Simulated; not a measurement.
# AlPO4 (I-4): band gap by G0W0 on LDA, part 2 of 2

How far does one-shot GW move the LDA gap of AlPO4 (I-4)?

LDA, then G0W0 on it, plane waves, PAW. Known limits of the many-body steps: finite bands, screening cutoff and k mesh; no spin-orbit coupling in G0W0.

So far. Step 2 (The LDA band structure): Over mesh and path the gap is 5.634 eV, direct, at k = Γ.

In doubt: masses and optical values from hybrid runs of this build are listed as unsure (in some of the runs), which bears on the screening that GW takes from such a start.

## Step 3: One-shot GW

G0W0 replaces the xc potential by a self-energy built once from the orbitals of the start. Levels are corrected in the window of bands that the input names, at points of the mesh.

This step: G0W0 on LDA, plane waves, PAW; PAW set soft_1.

Input file input.yaml:

```yaml
crystal:
  lattice:
    - [-2.5103561541, 2.5103561541, 3.6890807833]
    - [2.5103561541, -2.5103561541, 3.6890807833]
    - [2.5103561541, 2.5103561541, -3.6890807833]
  atoms:
    - { symbol: Al, position: [0.0, 0.0, 0.0] }
    - { symbol: P, position: [0.75, 0.25, 0.5] }
    - { symbol: O, position: [0.96197863, 0.59811174, 0.82492434] }
    - { symbol: O, position: [0.86294571, 0.03802137, 0.63613311] }
    - { symbol: O, position: [0.7731874, 0.13705429, 0.17507566] }
    - { symbol: O, position: [0.40188826, 0.2268126, 0.36386689] }
kpoints:
  mp_grid: { grid: [6, 6, 6] }
hamiltonian:
  xc: lda
  pseudopotentials: { kind: paw, paw: { folder: soft_1 }, xc_functional: pbe }
scf:
  occupations: { method: fixed }
gw:
  n_empty_bands: 736
  ecut_chi: 230.0
  qp_bands: [v2, c2]
  qp_kpoints: band_edges
  screening: { model: contour_deformation }
```

Command:

```bash
dft run input.yaml --threads 2 --pin off --max-ram 73728MiB --backend cuda --events-out ev --progress --plain --runs-dir out --devices 1 --max-vram 13GiB
```

Numbers of over 12 decimals in the logs are rounded to 6 here.

What it wrote:

```text
GPUs: using 1 of 1 available (devices: 1).
[...]
GPU FFT provider: cuFFT
GPU libraries: cuBLAS 13.8.2, cuFFT 12.4.0, cuSOLVER 12.3.4
Crystal: 6 atoms, lattice volume = 92.993 Å³
Basis set: ecut = 420 eV, 1849 PW (Γ)
Bands: 22, of which v1, the nominal top of the filled ones, is band 16 counted from 1 (15 counted from 0)
Symmetry: 4 space group operations
[...]
k-points: 36 of 216 (time reversal used)
[...]
GPU buffer pool allocated for 46656 grid points (all kernels)
[...]
SCF iter   1: F=—  HF=-3469.268198 eV  |F-HF|=—  |Δ(HF+E_count)|=         —  Δρ=1.15e-1  dr2=1.09e1  ethr=3.10e-3  ⟨swp⟩=5.3  Hψ=4159  notcnv=0  defer=123
[...]
SCF iter   7: F=-3465.888894 eV  HF=-3465.888894 eV  |F-HF|=2.01e-8  |Δ(HF+E_count)|=   1.35e-6  Δρ=1.59e-5  dr2=7.33e-8  ethr=3.13e-10  ⟨swp⟩=12.5  Hψ=5178  notcnv=0
SCF 1 converged in 7 iterations: F = -3465.888894 eV  dr2 = 7.33e-8
[...]
NSCF: frozen V_eff on 36 k-points, pencils in batches of 32, up to order 88
the band table was solved once the SCF had ended and its energy, with any forces and stress, was formed, with the checks that follow a solve (4236 applications of the Hamiltonian). They found nothing against the state; the energy, forces and stress were not computed again (output.eigenvalues in the input reference)
[...]
NSCF: frozen V_eff on 36 k-points
G₀W₀ screening: q 1/36
[... further progress lines ...]
[...]
SCF converged after 7 iterations
Free energy (F): -3465.888894 eV
[...]
Internal energy: -3465.888894 eV  (E = F + TS)
E sigma→0 (E₀):  -3465.888894 eV
Fermi energy:    0.141894 eV
[...]
--- Band table (eV; the first three rows and the last of 36) ---
  k-point 0: bands = [... 12 lower, -1.5761, -0.4258, 0.1419, 0.1419, 5.7755, 8.7758, 10.3606, 10.3606, ... 2 higher]
  k-point 1: bands = [... 12 lower, -1.6399, -0.3932, 0.0606, 0.0852, 6.3165, 9.0692, 9.7162, 10.2144, ... 2 higher]
  k-point 2: bands = [... 12 lower, -1.5870, -0.3739, -0.1004, -0.0463, 7.5791, 9.3267, 9.6447, 10.1415, ... 2 higher]
  k-point 35: bands = [... 12 lower, -1.9526, -0.7282, -0.1291, -0.1291, 8.4413, 8.9465, 10.1059, 10.1059, ... 2 higher]
--- G₀W₀: contour deformation, 6 samples at zero and on the imaginary axis and 3 off it, 216 q-points, 736 empty bands' worth ---
  eigenvalues of the whole cell's RPA ε∞ on this k-mesh (on a slab, of 1 + 4πα/V) = 2.0831, 2.0831, 2.0915; static W/v taken at q = 0 is 0.479410
  gw.qp_kpoints: band_edges: 36 of 36 stored k-points solved, in 1 pass; an edge of the gap read off the rows below is read off those points alone
    ik  band        ε_KS         Σx   Σc(E_QP)       V_xc       Z   E_QP_lin       E_QP  E_QP is
     0    15      0.1419   -26.5268     3.7651   -20.7517  0.8025    -1.9038    -1.8680  root
     0    16      0.1419   -26.5268     3.7651   -20.7517  0.8025    -1.9038    -1.8680  root
     0    17      5.7755    -6.0337    -3.0952   -10.5292  0.8766     7.1858     7.1759  root
     0    18      8.7758    -6.2348    -3.8813   -12.0328  0.8625    10.7157    10.6926  root
     1    15      0.0606   -26.4740     3.7760   -20.6794  0.8022    -1.9943    -1.9580  root
     1    16      0.0852   -26.5116     3.7717   -20.7253  0.8023    -1.9654    -1.9293  root
     1    17      6.3165    -6.3329    -3.1095   -10.8829  0.8735     7.7679     7.7570  root
     1    18      9.0692    -6.4223    -3.9784   -12.3637  0.8602    11.0573    11.0322  root
     2    15     -0.1004   -26.4247     3.7951   -20.5955  0.8017    -2.1720    -2.1345  root
     2    16     -0.0463   -26.5206     3.7818   -20.7166  0.8021    -2.1051    -2.0685  root
     2    17      7.5791    -6.4740    -3.1918   -11.1942  0.8684     9.1208     9.1074  root
     2    18      9.3267    -7.0730    -4.0015   -13.0533  0.8585    11.3316    11.3054  root
     3    15     -0.1540   -26.4590     3.7872   -20.6413  0.8017    -2.2219    -2.1846  root
     3    16     -0.1427   -26.6163     3.7901   -20.8004  0.8020    -2.2052    -2.1685  root
     3    17      8.5699    -5.2885    -3.2619   -10.0671  0.8709    10.1008    10.0867  root
     3    18      9.1635    -7.8950    -3.5905   -13.3452  0.8547    11.0463    11.0232  root
     4    15      0.0680   -26.4947     3.7738   -20.7040  0.8022    -1.9851    -1.9489  root
     4    16      0.1016   -26.4694     3.7666   -20.6881  0.8025    -1.9491    -1.9130  root
     4    17      6.1719    -6.2424    -3.1064   -10.7780  0.8744     7.6117     7.6011  root
     4    18      8.9552    -6.3450    -3.9082   -12.1840  0.8612    10.9100    10.8860  root
     5    15     -0.0962   -26.3989     3.7909   -20.5749  0.8017    -2.1668    -2.1294  root
     5    16      0.0425   -26.4687     3.7757   -20.6733  0.8024    -2.0135    -1.9771  root
     5    17      7.0697    -6.4358    -3.1750   -11.1103  0.8705     8.5816     8.5691  root
     5    18      9.3295    -7.0488    -4.0405   -13.0894  0.8583    11.3564    11.3295  root
     6    15     -0.2424   -26.3291     3.8013   -20.4805  0.8014    -2.3281    -2.2896  root
     6    16     -0.0701   -26.5273     3.7897   -20.7117  0.8020    -2.1328    -2.0960  root
     6    17      8.3129    -5.8935    -3.2739   -10.7186  0.8687     9.8787     9.8641  root
     6    18      9.3197    -7.7514    -3.8104   -13.5028  0.8550    11.2862    11.2607  root
     7    15     -0.2354   -26.3742     3.7996   -20.5303  0.8016    -2.3179    -2.2797  root
     7    16     -0.1021   -26.5021     3.7935   -20.6789  0.8018    -2.1690    -2.1319  root
     7    17      8.3880    -6.2998    -3.2766   -11.1609  0.8663     9.9879     9.9725  root
     7    18      9.1851    -6.4130    -3.7024   -11.9177  0.8624    11.0088    10.9874  root
     8    15     -0.0778   -26.4306     3.7855   -20.6158  0.8019    -2.1442    -2.1071  root
     8    16      0.0128   -26.4225     3.7808   -20.6172  0.8022    -2.0485    -2.0118  root
     8    17      7.0988    -6.5682    -3.1735   -11.2501  0.8697     8.6197     8.6071  root
     8    18      9.2172    -6.4008    -3.9124   -12.2205  0.8615    11.1484    11.1244  root
     9    15     -0.1112   -26.4025     3.7906   -20.5784  0.8017    -2.1820    -2.1446  root
     9    16      0.0399   -26.3945     3.7688   -20.6051  0.8024    -2.0171    -1.9806  root
     9    17      7.1225    -6.4947    -3.2191   -11.2351  0.8700     8.6568     8.6439  root
     9    18      9.1521    -6.3823    -3.7788   -12.0044  0.8620    11.0178    10.9954  root
[...]
33    15     -0.3807   -26.0307     3.8055   -20.1582  0.8013    -2.4877    -2.4477  root
    33    16     -0.0627   -26.3496     3.7803   -20.5409  0.8021    -2.1282    -2.0911  root
    33    17      8.7403    -6.4670    -3.3919   -11.5155  0.8637    10.4143    10.3970  root
    33    18      8.9702    -6.1750    -3.4780   -11.3364  0.8641    10.6720    10.6536  root
    34    15     -0.1988   -26.2716     3.7930   -20.4371  0.8015    -2.2786    -2.2403  root
    34    16     -0.1746   -26.2766     3.7864   -20.4522  0.8017    -2.2505    -2.2125  root
    34    17      8.7442    -5.3378    -3.2730   -10.1514  0.8694    10.2996    10.2847  root
    34    18      9.1784    -7.7931    -3.5500   -13.1772  0.8547    11.0349    11.0125  root
    35    15     -0.1291   -26.3785     3.7777   -20.5734  0.8018    -2.1939    -2.1566  root
    35    16     -0.1291   -26.3785     3.7777   -20.5734  0.8018    -2.1939    -2.1566  root
    35    17      8.4413    -5.4883    -3.2439   -10.2645  0.8698     9.9879     9.9736  root
    35    18      8.9465    -7.6260    -3.4313   -12.8334  0.8565    10.7431    10.7226  root
```

Run time: 16 min. Hardware: 1 × NVIDIA H100 80GB HBM3 (shared by 6 runs) with 2 threads of AMD EPYC 7R13 (Zen 3), shared host; peak memory 5.7 GiB.

This step gave:

```yaml
bands_summed: 752
rpa_eps_infinity_on_this_mesh_eigenvalues: 2.083, 2.083, 2.092
plane_waves_in_the_screening_matrix: 741
q_points_in_the_mesh: 216
g0w0_gap_over_the_corrected_points: 9.044 eV
k_of_the_valence_top: 0, 0, 0
k_of_the_conduction_bottom: 0, 0, 0
starting_gap_on_the_mesh: 5.634 eV
z_at_the_valence_top: 0.8025
z_at_the_conduction_bottom: 0.8766
least_direct_g0w0_gap_over_the_corrected_points: 9.044 eV
```

Over all 36 irreducible mesh points the G0W0 gap is 9.044 eV, direct, at k = Γ. The LDA gap of this run on the mesh is 5.634 eV. The two states that bound the G0W0 gap lie that far apart at the start, so the correction of the gap is 9.044 − 5.634 = +3.410 eV.

Labels follow the order of the start: v1 is the top filled band, c1 the lowest empty one; levels that stay degenerate share a row, the window can cut a multiplet, doubted levels are not marked in this list, bands outside the window were not corrected, and the list may be a part of the corrected levels. Levels before and after the correction, in eV, zero at the valence-band top of each column:

```
           conduction bottom  valence top
Kohn-Sham               5.63         0.00
     G0W0               9.04         0.00
```

```
             level  occupation  energy (eV)
Kohn-Sham  Γ v2-v1           2        0.000
Kohn-Sham     Γ c1           0        5.634
Kohn-Sham     Γ c2           0        8.634
     G0W0  Γ v2-v1           2        0.000
     G0W0     Γ c1           0        9.044
     G0W0     Γ c2           0       12.561
```

The parts of the quasiparticle energy for the two states that bound the G0W0 gap, in eV on the run's own scale (QP = start + Σx + Σc − Vxc, with Σc at the quasiparticle energy):

```
             edge  k  band  start       Σx      Σc      Vxc      Z      QP
      valence top  Γ    15  0.142  −26.527   3.765  −20.752  0.802  −1.868
conduction bottom  Γ    17  5.776   −6.034  −3.095  −10.529  0.877   7.176
```

## Step 4: Side by side

Each gap is the least one over the points named; times are wall times on shared hosts, not benchmarks. A G0W0 time includes the run's own self-consistent start. Rows marked * are further runs, not shown as steps, whose inputs differ from the G0W0 step on the same start in the columns given; solver thresholds can differ too.

```
    level   mesh       files, cutoff    bands summed, screening                          points  gap (eV)  valence top  conduction bottom  least direct gap (eV)     time
      LDA  6×6×6  soft_1 PAW, 420 eV                          -                   mesh and path     5.634            Γ                  Γ                  5.634     10 s
G0W0@LDA*  6×6×6  soft_1 PAW, 420 eV                 137, 69 eV  all 36 irreducible mesh points     8.620            Γ                  Γ                  8.620     80 s
G0W0@LDA*  6×6×6  soft_1 PAW, 420 eV                358, 138 eV  all 36 irreducible mesh points     8.887            Γ                  Γ                  8.887  4.8 min
 G0W0@LDA  6×6×6  soft_1 PAW, 420 eV                752, 230 eV  all 36 irreducible mesh points     9.044            Γ                  Γ                  9.044   16 min
G0W0@LDA*  4×4×4  soft_1 PAW, 420 eV                358, 138 eV  all 14 irreducible mesh points     8.892            Γ                  Γ                  8.892     43 s
G0W0@LDA*  6×6×6  soft_1 PAW, 420 eV  358, 138 eV, plasmon pole  all 36 irreducible mesh points     8.828            Γ                  Γ                  8.828  5.3 min
```

## Step 5: Results

```yaml
lda_gap_over_mesh_and_path: 5.634 eV, direct, at k = Γ
g0w0_lda_gap_over_all_36_irreducible_mesh_points: 9.044 eV, direct, at k = Γ
gw_settings: 6×6×6 mesh, 736 empty bands, screening to 230 eV, PAW set soft_1 files
known_limits: finite bands, screening cutoff and k mesh; no spin-orbit coupling in G0W0
```

**Reading.** Over all 36 irreducible mesh points the G0W0 gap is 9.044 eV, direct, at k = Γ. The LDA gap of this run on the mesh is 5.634 eV. The two states that bound the G0W0 gap lie that far apart at the start, so the correction of the gap is 9.044 − 5.634 = +3.410 eV. The valence state moves by −1.868 − 0.142 = −2.010 eV and the conduction state by 7.176 − 5.776 = +1.400 eV, on the run's own scale; with 137 bands the edge states move by −1.489 and +1.497 eV, so the split between the edges depends on the bands and cutoff. Both edges that LDA shows over mesh and path lie at k points where levels were corrected. Levels at other points were not corrected, so a lower G0W0 gap elsewhere in the zone is not ruled out. From 137 bands and 69 eV to 752 bands and 230 eV the gap moves by 9.044 − 8.620 = +0.424 eV (rung by rung 8.620, 8.887, 9.044 eV); bands and screening cutoff rise together, so their parts are not told apart. A line in one over the bands through the two highest rungs gives 9.044 + (9.044 − 8.887) × 358 / (752 − 358) = 9.187 eV, and through the pair below 8.887 + (8.887 − 8.620) × 137 / (358 − 137) = 9.053 eV. The two differ by 0.134 eV, not under the 0.030 eV asked, so the law does not hold well over these rungs and the limit is not known. With the 4×4×4 mesh in place of the 6×6×6 mesh and all else as in the G0W0@LDA row with 358 bands, the gap differs by 8.892 − 8.887 = +0.005 eV, and that of the start by 5.634 − 5.634 = +0.000 eV. With the plasmon pole model in place of the contour deformation model and all else as in the G0W0@LDA row with 358 bands, the gap differs by 8.828 − 8.887 = −0.059 eV. G0W0 on other starts in this series, not shown as steps and not all at these settings: 9.653 eV on HSE06 (6×6×6, soft_1 PAW, 358 bands, 138 eV). The G0W0 runs are scalar-relativistic. G0W0@LDA runs of this series with other atomic data on the same mesh, not shown as steps, give 8.895 eV (hard PAW, 930 eV, 362 bands, screening to 138 eV; the table's row with the same empty bands and screening cutoff has 8.887 eV); where bands and cutoffs differ too, the part of the files is not isolated.

[Paths, hosts, dates, memory and timing lines, banners, echoed tables and standing remarks are left out of the program output.]

[Logs are printed without paths, hosts, clocks, repeated set-up lines and the standing remarks that a program may print on its own settings, such as how far it seeks lower states.]

[Runs of the session that timed out or met a known fault of the program may be left out.]

[Cells called generated may have been cut or substituted from an entry of the Crystallography Open Database or the Materials Project.]

[Hosts, paths, dates, database ids (printed as entryN), source tags and the programs' standing remarks are cut or masked in the printed files.]

[Where an RPA ε∞ is given, it is that of the G0W0 mesh and is not shown converged in it. Names of k-points follow the symmetry that the program found, which can be lower than the space group named. Band edges on a path are those of the sampled points; other points can move an edge, and change direct to indirect where valleys lie close.]

[Hybrid gaps are those of their k-mesh and are not shown converged in it.]
